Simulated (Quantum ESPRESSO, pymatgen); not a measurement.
## YSF: is the PBEsol cell converged?

A determination of YSF (Acta Crystallographica B (24,1968-38,1982) 29 1567 1973; from the Crystallography Open Database) has the symmetry P6_3/mmc by its coordinates and, in the standard setting, a = 4.0620 Å, c = 16.6930 Å; the temperature isn't stated. Of 1 other database entry left by a screen for date, conditions and known doubts (one for each paper, copies merged, outliers from papers on other subjects dropped), 1 agrees within 0.3 % on the edges; its volume differs by -0.7 %. The runs start from another database entry of the same phase, one of these (a = 4.0513 Å, c = 16.6700 Å). The calculations give a static lattice, without the thermal and zero-point expansion that the measured cell holds, so a cell somewhat smaller than measured can be the better one. Before PBEsol is judged against this, how far do numerical settings move its result?

Calculated with Quantum ESPRESSO 7.5; plane-wave DFT, scalar-relativistic, without spin-orbit coupling; levels PBEsol, program as each step says.

## 1. Starting point

Symmetry: P6_3/mmc, No. 194, hexagonal system. Conventional cell: a = 4.051 Å, b = 4.051 Å, c = 16.670 Å, α = 90.00°, β = 90.00°, γ = 120.00°. Y has 6 F at 2.34 Å and 2 S at 2.75 Å nearest. Y has 6 S at 2.74 Å nearest. S has 4 Y at 2.74 to 2.75 Å nearest. F has 3 F at 2.34 Å and 3 Y at 2.34 Å nearest. Nearest to F lie 3 Y at 2.34 Å and 3 F at 2.34 Å. Farther neighbours and most contacts between anions are not listed.

## 2. PBEsol, the base run (Quantum ESPRESSO, GBRV 1.5 ultrasoft)

PBEsol is the base level; it sets the cell against which the other runs are read. The cutoff is 544 eV.

File pw.in:

```
&control
  calculation = 'vc-relax'
  pseudo_dir = './'
  outdir = './tmp'
  disk_io = 'none'
  tstress = .true.
  tprnfor = .true.
  forc_conv_thr = 3.89e-04
  etot_conv_thr = 1.0e-4
  nstep = 60
/
&system
  ibrav = 0
  nat = 12
  ntyp = 3
  ecutwfc = 40
  ecutrho = 240
  occupations = 'smearing'
  smearing = 'fd'
  degauss = 0.00367
/
&electrons
  conv_thr = 6.0e-08
  mixing_beta = 0.4
  electron_maxstep = 120
/
&ions
/
&cell
  press_conv_thr = 0.15
/
ATOMIC_SPECIES
  Y 88.906 y_pbesol_v1.4.uspp.F.UPF
  S 32.060 s_pbesol_v1.4.uspp.F.UPF
  F 18.998 f_pbesol_v1.4.uspp.F.UPF
CELL_PARAMETERS angstrom
  4.05130000 0.00000000 0.00000000
  -2.02565000 3.50852872 0.00000000
  0.00000000 0.00000000 16.67000000
ATOMIC_POSITIONS crystal
  Y 0.33333333 0.66666667 0.25000000
  Y 0.66666667 0.33333333 0.75000000
  Y 0.00000000 0.00000000 0.00000000
  Y 0.00000000 0.00000000 0.50000000
  S 0.33333333 0.66666667 0.08523000
  S 0.66666667 0.33333333 0.58523000
  S 0.33333333 0.66666667 0.41477000
  S 0.66666667 0.33333333 0.91477000
  F 0.33333333 0.66666667 0.75000000
  F 0.66666667 0.33333333 0.25000000
  F 0.00000000 0.00000000 0.25000000
  F 0.00000000 0.00000000 0.75000000
K_POINTS automatic
  8 8 2 0 0 0
```

Launch:

```console
$ OMP_NUM_THREADS=1 mpirun -n 4 pw.x -nk 4 -in pw.in > pw.x.log
```

The program printed:

```text
Program PWSCF v.7.5 starts

     This program is part of the open-source Quantum ESPRESSO suite
     for quantum simulation of materials; please cite
         "P. Giannozzi et al., J. Phys.:Condens. Matter 21 395502 (2009);
         "P. Giannozzi et al., J. Phys.:Condens. Matter 29 465901 (2017);
         "P. Giannozzi et al., J. Chem. Phys. 152 154105 (2020);
          URL
     in publications or presentations arising from this work. More details at

     Parallel version (MPI & OpenMP), running on       4 processor cores
     Number of MPI processes:                 4
     Threads/MPI process:                     1

     MPI processes distributed on     1 nodes
     100280 MiB available memory on the printing compute node when the environment starts

     Current dimensions of program PWSCF are:
     Max number of different atomic species (ntypx) = 10
     Max number of k-points (npk) =  40000
     Max angular momentum in pseudopotentials (lmaxx) =  4
     Message from routine setup:
     using ibrav=0 with symmetry is DISCOURAGED, use correct ibrav instead

     K-points division:     npool     =       4
     Subspace diagonalization in iterative solution of the eigenvalue problem:
     a serial algorithm will be used

     G-vector sticks info
     --------------------
     sticks:   dense  smooth     PW     G-vecs:    dense   smooth      PW
     Sum         955     649    199               100301    54715    8715

     Using Slab Decomposition

     bravais-lattice index     =            0
     lattice parameter (alat)  =       7.6558  a.u.
     unit-cell volume          =    1599.0117 (a.u.)^3
     number of atoms/cell      =           12
     number of atomic types    =            3
     number of electrons       =        96.00
     number of Kohn-Sham states=           58
     kinetic-energy cutoff     =      40.0000  Ry
     charge density cutoff     =     240.0000  Ry
     scf convergence threshold =      6.0E-08
     mixing beta               =       0.4000
     number of iterations used =            8  plain     mixing
     energy convergence thresh.=      1.0E-04
     force convergence thresh. =      3.9E-04
     press convergence thresh. =      1.5E-01
     Exchange-correlation= SLA  PW   PSX  PSC
                           (   1   4  10   8   0   0   0)
     nstep                     =           60

     celldm(1)=   7.655847  celldm(2)=   0.000000  celldm(3)=   0.000000
     celldm(4)=   0.000000  celldm(5)=   0.000000  celldm(6)=   0.000000

     crystal axes: (cart. coord. in units of alat)
               a(1) = (   1.000000   0.000000   0.000000 )
               a(2) = (  -0.500000   0.866025   0.000000 )
               a(3) = (   0.000000   0.000000   4.114729 )

     reciprocal axes: (cart. coord. in units 2 pi/alat)
               b(1) = (  1.000000  0.577350 -0.000000 )
               b(2) = (  0.000000  1.154701  0.000000 )
               b(3) = (  0.000000 -0.000000  0.243029 )

     PseudoPot. # 1 for Y  read from file:
     ./y_pbesol_v1.4.uspp.F.UPF
     Pseudo is Ultrasoft + core correction, Zval = 11.0
     Generated by new atomic code, or converted to UPF format
     Using radial grid of  885 points,  6 beta functions with:
                l(1) =   0
                l(2) =   0
                l(3) =   1
                l(4) =   1
                l(5) =   2
                l(6) =   2
     Q(r) pseudized with  8 coefficients,  rinner =    1.200   1.200   1.200
                                                       1.200   1.200

     PseudoPot. # 2 for S  read from file:
     ./s_pbesol_v1.4.uspp.F.UPF
     Pseudo is Ultrasoft + core correction, Zval =  6.0
     Generated by new atomic code, or converted to UPF format
     Using radial grid of  907 points,  6 beta functions with:
                l(1) =   0
                l(2) =   0
                l(3) =   1
                l(4) =   1
[...]
Q(r) pseudized with  8 coefficients,  rinner =    1.300   1.300   1.300
                                                       1.300   1.300

     PseudoPot. # 3 for F  read from file:
     ./f_pbesol_v1.4.uspp.F.UPF
     Pseudo is Ultrasoft, Zval =  7.0
     Generated by new atomic code, or converted to UPF format
     Using radial grid of  799 points,  4 beta functions with:
[...]
Q(r) pseudized with  8 coefficients,  rinner =    0.950   0.950   0.950

     atomic species   valence    mass     pseudopotential
     Y                11.00    88.90600     Y ( 1.00)
     S                 6.00    32.06000     S ( 1.00)
     F                 7.00    18.99800     F ( 1.00)

     24 Sym. Ops., with inversion, found (12 have fractional translation)

   Cartesian axes

     site n.     atom                  positions (alat units)
         1        Y      tau(   1) = (  -0.0000000   0.5773503   1.0286822  )
         2        Y      tau(   2) = (   0.5000000   0.2886751   3.0860465  )
         3        Y      tau(   3) = (   0.0000000   0.0000000   0.0000000  )
         4        Y      tau(   4) = (   0.0000000   0.0000000   2.0573643  )
         5        S      tau(   5) = (  -0.0000000   0.5773503   0.3506983  )
         6        S      tau(   6) = (   0.5000000   0.2886751   2.4080626  )
[...]
Using radial grid of  907 points,  6 beta functions with:
[...]
l(6) =   2
     Q(r) pseudized with  8 coefficients,  rinner =    1.300   1.300   1.300
                                                       1.300   1.300

     PseudoPot. # 3 for F  read from file:
     ./f_pbesol_v1.4.uspp.F.UPF
     Pseudo is Ultrasoft, Zval =  7.0
     Generated by new atomic code, or converted to UPF format
     Using radial grid of  799 points,  4 beta functions with:
                l(1) =   0
                l(2) =   0
                l(3) =   1
                l(4) =   1
     Q(r) pseudized with  8 coefficients,  rinner =    0.950   0.950   0.950

     atomic species   valence    mass     pseudopotential
     Y                11.00    88.90600     Y ( 1.00)
     S                 6.00    32.06000     S ( 1.00)
     F                 7.00    18.99800     F ( 1.00)

     24 Sym. Ops., with inversion, found (12 have fractional translation)

   Cartesian axes

     site n.     atom                  positions (alat units)
         1        Y      tau(   1) = (  -0.0000000   0.5710306   1.0257064  )
         2        Y      tau(   2) = (   0.4945270   0.2855153   3.0771193  )
         3        Y      tau(   3) = (   0.0000000   0.0000000  -0.0000000  )
         4        Y      tau(   4) = (   0.0000000   0.0000000   2.0514128  )
         5        S      tau(   5) = (  -0.0000000   0.5710306   0.3524284  )
         6        S      tau(   6) = (   0.4945270   0.2855153   2.4038412  )
         7        S      tau(   7) = (  -0.0000000   0.5710306   1.6989845  )
         8        S      tau(   8) = (   0.4945270   0.2855153   3.7503973  )
         9        F      tau(   9) = (  -0.0000000   0.5710306   3.0771193  )
        10        F      tau(  10) = (   0.4945270   0.2855153   1.0257064  )
        11        F      tau(  11) = (  -0.0000000  -0.0000000   1.0257064  )
        12        F      tau(  12) = (   0.0000000   0.0000000   3.0771193  )

     number of k points=    20  Fermi-Dirac smearing, width (Ry)=  0.0037
     [... k-point list left out ...]

     Dense  grid:    98069 G-vectors     FFT dimensions: (  40,  40, 160)

     Smooth grid:    53311 G-vectors     FFT dimensions: (  32,  32, 128)

     Estimated max dynamical RAM per process >     202.79 MB

     Estimated total dynamical RAM >     739.33 MB

     Initial potential from superposition of free atoms

     starting charge      95.9834, renormalised to      96.0000
     Starting wfcs are   84 randomized atomic wfcs

[...]
per-process dynamical memory:   125.4 Mb

     Self-consistent Calculation

[...]
c_bands:  1 eigenvalues not converged
     c_bands:  2 eigenvalues not converged
     c_bands:  3 eigenvalues not converged
     c_bands:  2 eigenvalues not converged
     c_bands:  2 eigenvalues not converged
[...]
total energy              =    -662.74072269 Ry
[...]
iteration #  9     ecut=    40.00 Ry     beta= 0.40
     Davidson diagonalization with overlap
     ethr =  3.60E-09,  avg # of iterations =  4.0

     total cpu time spent up to now is      398.9 secs

     total energy              =    -662.74072359 Ry
     estimated scf accuracy    <       0.00000154 Ry

     iteration # 10     ecut=    40.00 Ry     beta= 0.40
     Davidson diagonalization with overlap
     ethr =  1.60E-09,  avg # of iterations =  3.9

     total cpu time spent up to now is      402.8 secs

     total energy              =    -662.74072399 Ry
     estimated scf accuracy    <       0.00000004 Ry

     iteration # 11     ecut=    40.00 Ry     beta= 0.40
     Davidson diagonalization with overlap
     ethr =  4.30E-11,  avg # of iterations =  5.3

     total cpu time spent up to now is      408.9 secs

     total energy              =    -662.74072402 Ry
     estimated scf accuracy    <       0.00000001 Ry

     iteration # 12     ecut=    40.00 Ry     beta= 0.40
     Davidson diagonalization with overlap
     ethr =  1.33E-11,  avg # of iterations =  3.0

     total cpu time spent up to now is      412.9 secs

     total energy              =    -662.74072402 Ry
     estimated scf accuracy    <          9.3E-10 Ry

     iteration # 13     ecut=    40.00 Ry     beta= 0.40
     Davidson diagonalization with overlap
     ethr =  9.64E-13,  avg # of iterations =  4.5

     total cpu time spent up to now is      417.6 secs

     End of self-consistent calculation
     [... eigenvalues left out ...]
     the Fermi energy is     8.0616 ev

!    total energy              =    -662.74072402 Ry
     estimated scf accuracy    <          3.2E-10 Ry
     smearing contrib. (-TS)   =      -0.00000000 Ry
     internal energy E=F+TS    =    -662.74072402 Ry

     The total energy is F=E-TS. E is the sum of the following terms:
     one-electron contribution =    -258.96502055 Ry
     hartree contribution      =     172.63050351 Ry
     xc contribution           =    -179.69837682 Ry
     ewald contribution        =    -396.70783015 Ry

     convergence has been achieved in  13 iterations

     Forces acting on atoms (cartesian axes, Ry/au):

[...]
atom    8 type  2   force =     0.00000000    0.00000000    0.00005116
     atom    9 type  3   force =     0.00000000    0.00000000    0.00000000
     atom   10 type  3   force =    -0.00000000   -0.00000000   -0.00000000
     atom   11 type  3   force =    -0.00000000   -0.00000000    0.00000000
     atom   12 type  3   force =     0.00000000   -0.00000000   -0.00000000

     Total force =     0.000102     Total SCF correction =     0.000011
     SCF correction compared to forces is large: reduce conv_thr to get better values

     Computing stress (Cartesian axis) and pressure

          total   stress  (Ry/bohr**3)                   (kbar)     P=       -0.39
  -0.00000309   0.00000000  -0.00000000           -0.45        0.00       -0.00
   0.00000000  -0.00000309  -0.00000000            0.00       -0.45       -0.00
   0.00000000   0.00000000  -0.00000173            0.00        0.00       -0.25

     Message from routine punch:
     Nothing written, as per user request (disk_io='none')

     [... timings left out ...]
=------------------------------------------------------------------------------=
   JOB DONE.
=------------------------------------------------------------------------------=
```

The job ended after 7 min (4 MPI ranks of Arm Neoverse V1, shared host; peak memory 0.94 GiB).

The steps of the relaxation:

```
step  energy less that of the first step (eV)  largest force (eV/Å)  volume (Å³)
   1                                   0.0000                0.0091       236.95
   2                                  -0.0323                0.0547       234.22
   3                                  -0.0461                0.0865       230.96
   4                                  -0.0467                0.0657       231.02
   5                                  -0.0472                0.0450       231.03
   6                                  -0.0477                0.0146       231.05
   7                                  -0.0478                0.0055       231.08
   8                                  -0.0478                0.0051       231.09
   9                                  -0.0478                0.0016       231.12
  10                                  -0.0422                0.0013       231.12
```

```
conventional cell, symmetrised  before   after  change
                         a (Å)   4.051   4.007  -1.1 %
                         b (Å)   4.051   4.007  -1.1 %
                         c (Å)  16.670  16.622  -0.3 %
              volume (Å³/atom)   19.75   19.26  -2.5 %
```

The atoms that moved most (Å, as changes of fractional coordinates times the final cell):

```
atom     dx     dy      dz  length
  S7  0.000  0.000  -0.011   0.011
  S5  0.000  0.000   0.011   0.011
  S8  0.000  0.000  -0.011   0.011
  S6  0.000  0.000   0.011   0.011
```

Final coordinates:

```
Y S F
1.0
     4.00695    0.00000    0.00000
    -2.00348    3.47012    0.00000
     0.00000    0.00000   16.62178
Y S F
4 4 4
Direct
  0.33333 0.66667 0.25000
  0.66667 0.33333 0.75000
  0.00000 0.00000 0.00000
  0.00000 0.00000 0.50000
  0.33333 0.66667 0.08590
  0.66667 0.33333 0.58590
  0.33333 0.66667 0.41410
  0.66667 0.33333 0.91410
  0.33333 0.66667 0.75000
  0.66667 0.33333 0.25000
  0.00000 0.00000 0.25000
  0.00000 0.00000 0.75000
```

Quantum ESPRESSO ends a cell relaxation with one calculation on a basis chosen anew, whose energy isn't comparable with those of the walk. The program keeps the symmetry of the start, so no distortion to lower symmetry was tested.

Conventional cell: a = 4.0069 Å (-1.36 %), c = 16.6218 Å (-0.43 %); volume 19.260 Å³ an atom.

PBEsol: volume error -3.1 %.

## 3. PBEsol, k-mesh 4×4×1

This run takes the base input with another k-mesh, to see whether the cell has converged in Brillouin-zone sampling.

Changes to pw.in since step 2:

```diff
@@ -53,2 +53,2 @@
 K_POINTS automatic
-  8 8 2 0 0 0
+  4 4 1 0 0 0
```

The program printed:

```text
[banner, memory and clock lines left out]
Program PWSCF v.7.5 starts

          URL

     Message from routine setup:
     using ibrav=0 with symmetry is DISCOURAGED, use correct ibrav instead

     G-vector sticks info

     bravais-lattice index     =            0
     lattice parameter (alat)  =       7.6558  a.u.
     unit-cell volume          =    1599.0117 (a.u.)^3
     number of atoms/cell      =           12
[...]
Total force =     0.000115     Total SCF correction =     0.000001

     Computing stress (Cartesian axis) and pressure

          total   stress  (Ry/bohr**3)                   (kbar)     P=       -0.35
[...]
0.00000000  -0.00000273   0.00000000            0.00       -0.40        0.00
   0.00000000   0.00000000  -0.00000159            0.00        0.00       -0.23

     Message from routine punch:
     Nothing written, as per user request (disk_io='none')

     [... timings left out ...]
[key lines of the parts left out:]
!    total energy              =    -662.73811116 Ry
the Fermi energy is     8.0574 ev
convergence has been achieved in  12 iterations
```

Run time: 2.1 min. Hardware: 4 MPI ranks; peak memory 0.82 GiB.

Conventional cell: a = 4.0092 Å (-1.30 %), c = 16.6127 Å (-0.48 %); volume 19.271 Å³ an atom.

PBEsol, k-mesh 4×4×1: volume error -3.1 %, against -3.1 % for PBEsol; the edges move by 0.06 % at most.

## 4. PBEsol, cutoff 735 eV

This run takes the base input with another plane-wave cutoff, for wavefunctions and density alike. Stress converges more slowly with the basis than energy does, so cells feel a low cutoff first.

Changes to pw.in since step 3:

```diff
@@ -15,4 +15,4 @@
   ntyp = 3
-  ecutwfc = 40
-  ecutrho = 240
+  ecutwfc = 54
+  ecutrho = 324
   occupations = 'smearing'
@@ -53,2 +53,2 @@
 K_POINTS automatic
-  4 4 1 0 0 0
+  8 8 2 0 0 0
```

The program printed:

```text
[banner, memory and clock lines left out]
Program PWSCF v.7.5 starts

          URL

     Message from routine setup:
     using ibrav=0 with symmetry is DISCOURAGED, use correct ibrav instead

     G-vector sticks info

     bravais-lattice index     =            0
     lattice parameter (alat)  =       7.6558  a.u.
     unit-cell volume          =    1599.0117 (a.u.)^3
     number of atoms/cell      =           12
[...]
Total force =     0.000105     Total SCF correction =     0.000002

     Computing stress (Cartesian axis) and pressure

          total   stress  (Ry/bohr**3)                   (kbar)     P=        0.03
[...]
0.00000000   0.00000002   0.00000000            0.00        0.00        0.00
   0.00000000   0.00000000   0.00000048            0.00        0.00        0.07

     Message from routine punch:
     Nothing written, as per user request (disk_io='none')

     [... timings left out ...]
[key lines of the parts left out:]
!    total energy              =    -662.74267261 Ry
the Fermi energy is     8.0416 ev
convergence has been achieved in  13 iterations
```

Elapsed: 13 min, on 4 MPI ranks; peak memory 1.4 GiB; 51 min of CPU time.

Conventional cell: a = 4.0081 Å (-1.33 %), c = 16.6323 Å (-0.36 %); volume 19.284 Å³ an atom.

PBEsol, cutoff 735 eV: volume error -3.0 %, against -3.1 % for PBEsol; the edges move by 0.06 % at most.

[end of part 1 of 2]

[Logs are printed without paths, hosts, clocks, repeated set-up lines and the standing remarks that a program may print on its own settings, such as how far it seeks lower states.]

[Hosts, paths, dates, database ids (printed as entryN), source tags and the programs' standing remarks are cut or masked in the printed files.]

[Quantum ESPRESSO's closing line is left out.]
